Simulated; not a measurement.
**Moving the knobs of a GW run on KNbO3 (Amm2)**

Aim: change settings of a G0W0 run on KNbO3 (Amm2) and see what moves.

Program: an electronic-structure code. Level of theory: G0W0 on LDA, plane waves, PAW. Results are calculated unless marked as measured.

### 1. The structure

The structure is orthorhombic, space group Amm2 (No. 38). The conventional cell has a = 3.971 Å, b = 5.697 Å, c = 5.720 Å, α = 90.00°, β = 90.00°, γ = 90.00°. Nearest to K lie 12 O at 2.73 to 2.99 Å. Nb has 6 O at 1.88 to 2.16 Å nearest. Nearest to O lie 2 Nb at 1.99 Å and 4 K at 2.73 to 2.99 Å. O has 2 Nb at 1.88 to 2.16 Å and 4 K at 2.78 to 2.89 Å nearest. Farther neighbours and most contacts between anions are not listed.

Geometry: measured cell, ions relaxed with LDA. The runs that relaxed it are not among those shown. The default PAW set here is soft_2. Its files were made with PBE.

### 2. The base run: 4×4×4 mesh, 238 empty bands, screening to 138 eV

Now the one-shot GW correction: screening in the RPA, then the self-energy of the levels asked for.

input.yaml

```yaml
crystal:
  lattice:
    - [3.971, 0.0, 0.0]
    - [0.0, 2.8485, 2.86]
    - [0.0, -2.8485, 2.86]
  atoms:
    - { symbol: K, position: [0.5, 0.5108966828, 0.5108966828] }
    - { symbol: Nb, position: [0.0, -0.0002492975, -0.0002492975] }
    - { symbol: O, position: [0.5, 0.0333973581, 0.0333973581] }
    - { symbol: O, position: [0.0, 0.5347895256, 0.0291657309] }
    - { symbol: O, position: [0.0, 0.0291657309, 0.5347895256] }
kpoints:
  mp_grid: { grid: [4, 4, 4] }
hamiltonian:
  xc: lda
scf:
  occupations: { method: fixed }
gw:
  n_empty_bands: 238
  ecut_chi: 138
  qp_bands: [v2, c2]
  qp_kpoints: band_edges
  screening: { model: contour_deformation }
```

Launch:

```console
$ dft run input.yaml --threads 3 --pin off --max-ram 92160MiB --backend cuda --events-out ev --progress --plain --runs-dir out --devices 1 --max-vram 13GiB  # rebuilt from the run's record
```

Numbers of over 12 decimals in the logs are rounded to 6 here.

Log:

```text
GPUs: using 1 of 1 available (devices: 1).
Engine: dft, x86_64-unknown-linux-gnu
Pseudopotentials: kind: paw
Pseudopotential: K, paw, valence charge 9, recommended cutoff 420 eV (normal), K.paw
Pseudopotential: Nb, paw, valence charge 13, recommended cutoff 420 eV (normal), Nb.paw
Pseudopotential: O, paw, valence charge 6, recommended cutoff 420 eV (normal), O.paw
Functional definition: SPW92
  exchange = slater_x
  correlation = pw_c
device memory: the entry about to start is reckoned to put 0.7 GiB on a device that reports 20.6 GiB free (of which the cap on the GPU budget leaves the run 13.0 GiB)
GPU FFT provider: cuFFT
GPU libraries: cuBLAS 13.8.2, cuFFT 12.4.0, cuSOLVER 12.3.4
Crystal: 5 atoms, lattice volume = 64.701 Å³
Basis set: ecut = 420 eV, 1277 PW (Γ)
Bands: 25, of which v1, the nominal top of the filled ones, is band 20 counted from 1 (19 counted from 0)
Symmetry: 4 space group operations
Space group: Amm2 (ITA 38), of the structure as read, at distance tolerance 4.0e-5 Å
k-points: 21 of 64 (time reversal used)
Non-local potential: K, projectors of the file, l = 0: 3, l = 1: 2, l = 2: 2
Non-local potential: Nb, projectors of the file, l = 0: 3, l = 1: 2, l = 2: 2, l = 3: 1
Non-local potential: O, projectors of the file, l = 0: 2, l = 1: 2, l = 2: 1
PAW form: soft (Blöchl's): semilocal exchange-correlation on the pseudo side does not see the compensation charge
PAW frozen core: K, regenerated for the run's functional, and the local potential with it (the file was generated under x = pbe(κ = 0.804, μ = 0.219515), c = pbe(β = 0.066725))
PAW frozen core: Nb, regenerated for the run's functional, and the local potential with it (the file was generated under x = pbe(κ = 0.804, μ = 0.219515), c = pbe(β = 0.066725))
PAW frozen core: O, regenerated for the run's functional, and the local potential with it (the file was generated under x = pbe(κ = 0.804, μ = 0.219515), c = pbe(β = 0.066725))
PAW one-centre angular grid: K, 110 points (default); XC on 64 Gauss nodes
PAW one-centre angular grid: Nb, 590 points (default); XC on 64 Gauss nodes
PAW one-centre angular grid: O, 110 points (default); XC on 64 Gauss nodes
Initial density: superposition of atomic densities (neutral atoms: chi_scale 0, normalization atom), corrected by the library's trained network
Initial wavefunctions: pseudopotential atomic-orbital guess
GPU buffer pool allocated for 19683 grid points (all kernels)
GPU transforms: local potential and band sums: pruned to the plane-wave sphere, on 27×27×27
Functional: x = slater, c = lda
SCF iter   1: F=—  HF=-7610.298980 eV  |F-HF|=—  |Δ(HF+E_count)|=         —  Δρ=1.90e-2  dr2=2.14e-1  ethr=1.77e-3  ⟨swp⟩=4.8  Hψ=2252  notcnv=0  defer=53
[...]
E_kinetic    = 1170.589827
  E_local      = -2408.440180  (includes V_loc(G=0)·N_el)
  E_nonlocal   = 283.706215
  E_hartree    = 811.709590
  E_xc         = -525.600887
  E_vxc        = -656.708810  (∫ρ·V_xc dr)
  E_paw        = -4147.153278  (= ΣΔE_a)
  E_vpaw       = -249.337524  (= ΣTr[D̂ρ^β])
  E_aug_tail   = 0.007424  (compensation charges beyond the density's cutoff)
  E_ewald      = -2796.044160
  E_core_change = 0.973959  (= ΣΔE_core)
  E_smearing   = -0.000000  (= −TS)
  E_closure    = -0.000000  (closes the sum)
  Σ components = -7610.251490   (vs F -7610.251490, Δ=0.00e0)
--- Band table (eV; the first three rows and the last of 21) ---
  k-point 0: bands = [... 16 lower, 6.7235, 6.7293, 6.8913, 7.0212, 9.8340, 10.1812, 10.2696, 13.6689, ... 1 higher]
  k-point 1: bands = [... 16 lower, 6.3131, 6.5257, 6.6930, 6.9770, 10.0442, 11.1570, 11.1754, 13.6926, ... 1 higher]
  k-point 2: bands = [... 16 lower, 5.8703, 6.3029, 6.6689, 6.9486, 10.1088, 12.2096, 12.2590, 13.6788, ... 1 higher]
  k-point 20: bands = [... 16 lower, 4.0744, 7.7422, 7.8445, 7.8692, 13.1390, 13.2374, 13.3905, 16.4029, ... 1 higher]
--- G₀W₀: contour deformation, 7 samples at zero and on the imaginary axis and 2 off it, 64 q-points, 238 empty bands' worth ---
  eigenvalues of the whole cell's RPA ε∞ on this k-mesh (on a slab, of 1 + 4πα/V) = 4.9950, 5.3294, 5.5802; static W/v taken at q = 0 is 0.188654
  gw.qp_kpoints: band_edges: 12 of 21 stored k-points solved, in 1 pass; an edge of the gap read off the rows below is read off those points alone
    valence top: of the k-points left out ik 9 came nearest to being solved in a further pass, in band 20 (counted from 1, as in the quasiparticle table): it holds the edge there only if its correction is more favourable than any solved in that band by at least 0.536 eV; those differ by 0.043 eV
    conduction bottom: of the k-points left out ik 14 came nearest to being solved in a further pass, in band 21 (counted from 1, as in the quasiparticle table): it holds the edge there only if its correction is more favourable than any solved in that band by at least 0.522 eV; those differ by 0.115 eV
    ik  band        ε_KS         Σx   Σc(E_QP)       V_xc       Z   E_QP_lin       E_QP  E_QP is
     0    19      6.8913   -25.6497     4.4282   -20.8868  0.7210     6.5543     6.5566  root
     0    20      7.0212   -26.0817     4.4922   -21.2515  0.7235     6.6810     6.6833  root
     0    21      9.8340   -12.8755    -4.6757   -18.6697  0.7790    10.9694    10.9524  root
     0    22     10.1812   -13.6047    -4.5305   -19.2445  0.7737    11.3080    11.2905  root
     1    19      6.6930   -25.3041     4.0711   -20.8977  0.7271     6.3554     6.3577  root
     1    20      6.9770   -26.0221     4.4841   -21.1955  0.7242     6.6322     6.6345  root
     1    21     10.0442   -13.3329    -4.6314   -19.0806  0.7755    11.1780    11.1604  root
     1    22     11.1570   -14.2663    -4.7973   -20.2184  0.7570    12.3359    12.3118  root
[...]
20    19      7.8445   -25.9067     4.5502   -21.0438  0.7199     7.5299     7.5317  root
    20    20      7.8692   -25.9186     4.5463   -21.0599  0.7200     7.5549     7.5567  root
    20    21     13.1390   -14.6197    -6.0876   -21.9099  0.7134    14.3896    14.3416  root
    20    22     13.2374   -14.8420    -6.0832   -22.1625  0.7140    14.5272    14.4746  root
[key lines of the parts left out:]
SCF converged after 8 iterations
Free energy (F): -7610.251490 eV
Fermi energy:    7.869171 eV
```

Run time: 12 s. Hardware: 1 × NVIDIA H100 80GB HBM3 (shared by 6 runs) with 3 threads of AMD EPYC 7R13 (Zen 3), shared host; peak memory 1.4 GiB.

The column dr2 measures how far the density is from self-consistency, as an energy; F and HF (Harris–Foulkes) agree once it is small.

Numbers from this step:

* bands summed: 258
* RPA ε∞ on this mesh (eigenvalues): 4.995, 5.329, 5.580
* plane waves in the screening matrix: 251
* q-points in the mesh: 64
* G0W0 gap on the mesh: 3.396 eV
* k of the valence top: -0.5, -0.5, -0.5
* k of the conduction bottom: 0, 0, 0
* starting gap on the mesh: 1.965 eV
* Z at the valence top: 0.7200
* Z at the conduction bottom: 0.7790
* least direct G0W0 gap on the computed points: 4.269 eV

The gap on the mesh goes from 1.96 eV to 3.40 eV, a correction of +1.43 eV. Between the two edge states, bare exchange in place of the xc potential would open the gap by 10.65 eV, and correlation takes back 9.22 eV.

### 3. Variant: all filled levels at the zone centre

Changes to input.yaml since step 2:

```diff
@@ -18,6 +18,6 @@
 gw:
-  n_empty_bands: 238
-  ecut_chi: 138
-  qp_bands: [v2, c2]
-  qp_kpoints: band_edges
+  n_empty_bands: 146
+  ecut_chi: 100
+  qp_bands: [lowest, c2]
+  qp_kpoints: [[0, 0, 0]]
   screening: { model: contour_deformation }
```

Log:

```text
GPUs: using 1 of 1 available (devices: 1).
[...]
GPU FFT provider: cuFFT
GPU libraries: cuBLAS 13.8.2, cuFFT 12.4.0, cuSOLVER 12.3.4
Crystal: 5 atoms, lattice volume = 64.701 Å³
Basis set: ecut = 420 eV, 1277 PW (Γ)
Bands: 25, of which v1, the nominal top of the filled ones, is band 20 counted from 1 (19 counted from 0)
[... 1 set-up line as in the run before ...]
[...]
k-points: 21 of 64 (time reversal used)
[...]
GPU buffer pool allocated for 19683 grid points (all kernels)
[...]
SCF iter   1: F=—  HF=-7610.298980 eV  |F-HF|=—  |Δ(HF+E_count)|=         —  Δρ=1.90e-2  dr2=2.14e-1  ethr=1.77e-3  ⟨swp⟩=4.8  Hψ=2252  notcnv=0  defer=53
[...]
SCF iter   8: F=-7610.251490 eV  HF=-7610.251490 eV  |F-HF|=1.24e-9  |Δ(HF+E_count)|=   1.42e-9  Δρ=3.79e-6  dr2=8.43e-9  ethr=2.50e-10  ⟨swp⟩=7.3  Hψ=1816  notcnv=0
SCF 1 converged in 8 iterations: F = -7610.251490 eV  dr2 = 8.43e-9
[...]
NSCF: frozen V_eff on 21 k-points, pencils in batches of 32, up to order 100
[...]
NSCF: frozen V_eff on 21 k-points
G₀W₀ screening: q 1/21
[... further progress lines ...]
[...]
SCF converged after 8 iterations
Free energy (F): -7610.251490 eV
[...]
Internal energy: -7610.251490 eV  (E = F + TS)
E sigma→0 (E₀):  -7610.251490 eV
Fermi energy:    7.869171 eV
[...]
--- Band table (eV; the first three rows and the last of 21) ---
  k-point 0: bands = [... 16 lower, 6.7235, 6.7293, 6.8913, 7.0212, 9.8340, 10.1812, 10.2696, 13.6689, ... 1 higher]
  k-point 1: bands = [... 16 lower, 6.3131, 6.5257, 6.6930, 6.9770, 10.0442, 11.1570, 11.1754, 13.6926, ... 1 higher]
  k-point 2: bands = [... 16 lower, 5.8703, 6.3029, 6.6689, 6.9486, 10.1088, 12.2096, 12.2590, 13.6788, ... 1 higher]
  k-point 20: bands = [... 16 lower, 4.0744, 7.7422, 7.8445, 7.8692, 13.1390, 13.2374, 13.3905, 16.4029, ... 1 higher]
[...]
0     1    -46.6191   -44.8902    13.5266   -30.2729  0.6549   -47.7501   -47.7099  root
     0     2    -22.8698   -36.3096     8.1967   -27.0962  0.7776   -23.8730   -23.8865  root
     0     3    -22.8276   -36.2622     8.1449   -27.1172  0.7621   -23.8178   -23.8278  root
     0     4    -22.7798   -36.2500     8.0918   -27.1347  0.7708   -23.8046   -23.8032  root
     0     5    -19.0596   -35.6716    11.0543   -23.3109  0.6336   -20.4140   -20.3661  root
     0     6     -8.9442   -32.7381    10.5759   -21.1540  0.6041    -9.9957    -9.9525  root
     0     7     -8.4685   -33.2141    10.4591   -21.7126  0.6093    -9.5568    -9.5109  root
     0     8     -8.4382   -33.2125    10.3796   -21.7674  0.6132    -9.5543    -9.5036  root
[...]
0    19      6.8913   -25.6497     4.5840   -20.8868  0.7242     6.7117     6.7124  root
     0    20      7.0212   -26.0817     4.6540   -21.2515  0.7266     6.8444     6.8450  root
     0    21      9.8340   -12.8755    -4.5467   -18.6697  0.7809    11.1031    11.0815  root
     0    22     10.1812   -13.6047    -4.3947   -19.2445  0.7757    11.4491    11.4264  root
```

The job ended after 11 s (1 × NVIDIA H100 80GB HBM3 (shared by 6 runs) with 3 threads; peak memory 1.1 GiB).

Absolute levels on the run's own zero. QP, by row:

| k index | band | KS (eV) | Sigma_x (eV) | Sigma_c (eV) | Vxc (eV) | Z | QP linearised (eV) | QP (eV) | source | doubts |
| --- | --- | --- | --- | --- | --- | --- | --- | --- | --- | --- |
| 0 | 1 | -46.62 | -44.89 | 13.53 | -30.27 | 0.6549 | -47.75 | -47.71 | root |  |
| 0 | 2 | -22.87 | -36.31 | 8.197 | -27.1 | 0.7776 | -23.87 | -23.89 | root |  |
| 0 | 3 | -22.83 | -36.26 | 8.145 | -27.12 | 0.7621 | -23.82 | -23.83 | root |  |
| 0 | 4 | -22.78 | -36.25 | 8.092 | -27.13 | 0.7708 | -23.8 | -23.8 | root |  |
| 0 | 5 | -19.06 | -35.67 | 11.05 | -23.31 | 0.6336 | -20.41 | -20.37 | root |  |
| 0 | 6 | -8.944 | -32.74 | 10.58 | -21.15 | 0.6041 | -9.996 | -9.953 | root |  |
| 0 | 7 | -8.469 | -33.21 | 10.46 | -21.71 | 0.6093 | -9.557 | -9.511 | root |  |
| 0 | 8 | -8.438 | -33.21 | 10.38 | -21.77 | 0.6132 | -9.554 | -9.504 | root |  |
| 0 | 9 | -2.815 | -27.67 | 4.702 | -20.86 | 0.7903 | -5.025 | -4.926 | root |  |
| 0 | 10 | -2.815 | -27.67 | 4.702 | -20.86 | 0.7903 | -5.025 | -4.926 | root |  |
| 0 | 11 | -2.804 | -27.7 | 4.695 | -20.89 | 0.7903 | -5.016 | -4.917 | root |  |
| 0 | 12 | 5.649 | -25.59 | 4.917 | -20.33 | 0.715 | 5.309 | 5.312 | root |  |
| 0 | 13 | 5.66 | -25.47 | 4.948 | -20.17 | 0.7121 | 5.306 | 5.31 | root |  |
| 0 | 14 | 5.679 | -25.56 | 4.862 | -20.38 | 0.7157 | 5.357 | 5.36 | root |  |
| 0 | 15 | 6.334 | -24.4 | 4.421 | -19.73 | 0.714 | 6.079 | 6.081 | root |  |
| 0 | 16 | 6.51 | -24.48 | 4.535 | -19.69 | 0.712 | 6.254 | 6.256 | root |  |
| 0 | 17 | 6.723 | -25.06 | 4.141 | -20.75 | 0.7298 | 6.547 | 6.547 | root |  |
| 0 | 18 | 6.729 | -25.17 | 4.747 | -20.18 | 0.7168 | 6.482 | 6.483 | root |  |
| 0 | 19 | 6.891 | -25.65 | 4.584 | -20.89 | 0.7242 | 6.712 | 6.712 | root |  |
| 0 | 20 | 7.021 | -26.08 | 4.654 | -21.25 | 0.7266 | 6.844 | 6.845 | root |  |
| 0 | 21 | 9.834 | -12.88 | -4.547 | -18.67 | 0.7809 | 11.1 | 11.08 | root |  |
| 0 | 22 | 10.18 | -13.6 | -4.395 | -19.24 | 0.7757 | 11.45 | 11.43 | root |  |

Against the base:

| setting | base | variant |
| --- | --- | --- |
| empty bands | 238 | 146 |
| screening cutoff (eV) | 138 | 100 |
| levels asked | v2 to c2 | lowest to c2 |
| points asked | band edges | [[0, 0, 0]] |

### 4. Summary of results

| Property | Result |
| --- | --- |
| base | 3.40 eV, 12 s |
| all filled levels at the zone centre | direct gap at the listed points 4.24 eV, 11 s |

What this shows: All filled levels at the zone centre: only the listed points were computed; the least direct gap there is 4.24 eV, with empty bands, screening cutoff, levels asked and points asked changed against the base. All runs here use a coarse mesh and modest cutoffs; they test settings and are not final values. The 4×4×4 mesh is coarse for this cell (its supercell is 16 Å along the shortest edge). The RPA ε∞ on it, from the LDA start, is 4.99, 5.33 and 5.58; such meshes misread the long-range screening, most where the gap is narrow. The many-body steps are scalar-relativistic: spin-orbit coupling is not in them.

[Paths, hosts, dates, memory and timing lines, banners, echoed tables and standing remarks are left out of the program output.]

[Logs are printed without paths, hosts, clocks, repeated set-up lines and the standing remarks that a program may print on its own settings, such as how far it seeks lower states.]

[Runs of the session that timed out or met a known fault of the program may be left out.]

[Cells called generated may have been cut or substituted from an entry of the Crystallography Open Database or the Materials Project.]

[Hosts, paths, dates, database ids (printed as entryN), source tags and the programs' standing remarks are cut or masked in the printed files.]
